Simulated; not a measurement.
# Charge state 0 of S_N in Li9S3N (Pm-3m), part 2 of 2

Wanted: the geometry of S_N at charge 0 in Li9S3N (Pm-3m), and the states that it brings. We take a cell of 104 host atoms with 1 N taken out and 1 S put in.

Plane-wave PAW DFT, PBEsol and LDA; relaxation and single points of a defect supercell.

So far. Step 3 (Levels and charges at this geometry): Under PBEsol at the first k-point of a 2×2×2 shifted mesh, the highest filled state is spin up, spread over 91 of 104 atoms, and the lowest empty one, 0.12 eV above it, is spin up, spread over 91 of 104 atoms.

## 4. Single point on the relaxed structure, LDA

LDA on the same structure is run to see how far the result rests on the functional, though not on the errors that semilocal functionals share; the sampling changes too, to one point at (¼, ¼, ¼), so differences hold both changes. This run also reports how far each state near the gap is spread, and the spin density at the nuclei.

The sampling is now one point at (¼, ¼, ¼).

The input, q0_M1.lda/input.yaml:

```yaml
crystal:
  checkpoint: "../q0_M1.relax.run"
  host: checkpoint
basis:
  ecutwfc: 420
  xc_grid: 2
hamiltonian:
  xc: lda
kpoints:
  mp_grid: { grid: [1, 1, 1], shift: [0.25, 0.25, 0.25] }
magnetization:
  spin_polarized: true
  initial_magnetization: 1
  spin_locking: { lock_magnetization: hard }
scf:
  occupations: { method: fermi_dirac, width: 0.01 }
  max_iter: 60
output:
  forces: true
  eigenvalues: true
  charged_corrections:
    epsilon: 4.54
    static_epsilon: 11.18
    defect_position: [0.5, 0.5, 0.5]
  eigenstates: { localisation: true }
  populations: true
  efg: {}
  band_densities: [{ bands: [v1, v1] }, { bands: [c1, c1] }]
  write_density: true
  write_potential: true
  volumetric_format: npy
checkpoint:
  write: "../q0_M1.lda.run"
  compress: false
  write_wavefunctions: false
  write_every: 100000
```

The run is started by

```sh
dft run input.yaml --threads 4 --pin off --max-ram 7536MiB --backend cpu --events-out ev --progress --plain --runs-dir out
```

It took 96 s on 4 threads of Arm Neoverse V1, shared host; peak memory 3.7 GiB.

Under LDA at one point at (¼, ¼, ¼) the largest force component on this structure is 0.04 eV/Å.

Under LDA at one point at (¼, ¼, ¼), the highest filled state is spin up, spread over 91 of 104 atoms, and the lowest empty one, 0.09 eV above it, is spin down, spread over 91 of 104 atoms.

The atoms' spheres hold 0.18 of the 1 μB, none over 0.01 μB.

Isotropic hyperfine couplings from the contact spin densities (Fermi contact term with core polarisation, no dipolar part), the largest:

```
atom  isotope  distance from the centre (Å)  contact spin density (e/Å³)  A (MHz)
 S51      33S                          3.89                        0.511     26.0
 S90      33S                          3.88                        0.510     26.0
S103      33S                          3.89                        0.503     25.6
 S38      33S                          3.89                        0.502     25.5
 S25      33S                          6.69                        0.430     21.9
```

Valence density in the ac plane at fractional y = 0.500, through the centre, with atoms of S and N within 0.45 Å of it. It is the smooth field of the valence electrons, not physical close to the nuclei.

Ten even steps from '0' (0.0 e/Å³) to '9' (3.4 e/Å³), each cell a mean:
```
8510000000000158731000000000137
2100000000000012210000000000012
0000000000000000000000000000000
0000001111000000000000111000000
0000012332100000000001222200000
0000023113100000000012212210000
0000013223100000000012322210000
0000001221000000000001222100000
0000000000000000000000000000000
1000000000000011100000000000000
4310000000000123321000000000014
9620000000000221231000000000138
8510000000000232221000000000137
2100000000000122210000000000012
0000000000000000000000000000000
0000000110000000000000111000000
0000012232100000000001232100000
0000023113100000000012212210000
0000013223100000000012322210000
0000011221000000000001222100000
0000000000000000000000000000000
1000000000000001000000000000000
4310000000000134420000000000014
9620000000000269841000000000138
```
Columns run along a (10.9 Å), rows up along c (10.9 Å). Atoms in or near the plane, at fractional coordinates: S at (0.25, 0.25), N at (0.00, 0.00), S at (0.25, 0.75), N at (0.00, 0.50), S at (0.75, 0.25), N at (0.50, 0.00), S at (0.75, 0.75), S at (0.50, 0.50).

From the caveats of place-levels on the PBEsol run of this state at a 2×2×2 shifted mesh, each cut to its opening words:

- charge 0 (1 μB): a band-filling correction moves a carrier to the host's band edge, which changes its energy by -0.260 eV
- charge 0 (1 μB): its displacements don't fall off away from the defect: farther atoms stand 0.028 Å off the host's places

## 5. Outcome

```
charge                                                                  : 0
total moment                                                            : 1.00 μB, locked in the input
energy gained in the first finished relaxation of this state as set up  : 2.92 eV, from the randomly displaced start
largest displacement from the ideal sites (PBEsol)                      : 0.27 Å
neighbours of S104 (PBEsol)                                             : Li 2.32, Li 2.32, Li 2.32, Li 2.32, Li 2.32, Li 2.32, Li 2.32, Li 2.32 Å
move of S104 off its site                                               : 0.00 Å
highest filled state at the first k-point (PBEsol, 2×2×2 shifted mesh)  : spin up, spread over 91 of 104 atoms
lowest empty state at the first k-point (PBEsol, 2×2×2 shifted mesh)    : 0.12 eV above it, spin up, spread over 91 of 104 atoms
highest filled state at the first k-point (LDA, one point at (¼, ¼, ¼)) : spin up, spread over 91 of 104 atoms
lowest empty state at the first k-point (LDA, one point at (¼, ¼, ¼))   : 0.09 eV above it, spin down, spread over 91 of 104 atoms
```

In words: At charge 0 the cell relaxes by 2.92 eV from its start (a figure that depends in part on that start) in its first finished relaxation; after the last one (PBEsol) atoms stand up to 0.27 Å from the ideal sites; at the first k-point (PBEsol, 2×2×2 shifted mesh) the highest filled state is spread over 91 of 104 atoms and the lowest empty one lies 0.12 eV above it. place-levels (PBEsol) holds charge 0 at 1 μB, and puts (+1/0) at 2.44 eV (with band filling) above the valence top, with a gap of 2.37 eV. The energy fell by 2.917 eV from the randomly displaced start; against the sites as typed, Li3 ends farthest off, by 0.27 Å, once the mean shift is taken out. Under PBEsol at a 2×2×2 shifted mesh, the place-levels run that reads this state adds a band-filling term of -0.26 eV, which it does where it finds carriers beyond a band edge of the host. Under PBEsol the spin or a carrier reads as spread out; as far as it is, those hyperfine couplings shrink as the cell grows and aren't those of a centre alone. Under LDA at one point at (¼, ¼, ¼), the place-levels run that reads this state adds a band-filling term of -0.31 eV, which it does where it finds carriers beyond a band edge of the host. Under LDA the spin or a carrier reads as spread out; as far as it is, those hyperfine couplings shrink as the cell grows and aren't those of a centre alone. What this leaves open (PBEsol results): PBEsol makes the gap too small and tends to spread out bound carriers.

[Logs are printed without paths, hosts, clocks, repeated set-up lines and the standing remarks that a program may print on its own settings, such as how far it seeks lower states.]

[Hosts, paths, dates, database ids (printed as entryN), source tags and the programs' standing remarks are cut or masked in the printed files.]

[A defect's name tells the site on which it was built; relaxed atoms can leave that site.]

[For some hosts the program warned that the k-mesh of the response run may be too coarse for force constants and the static dielectric constant; such warnings are not shown here.]
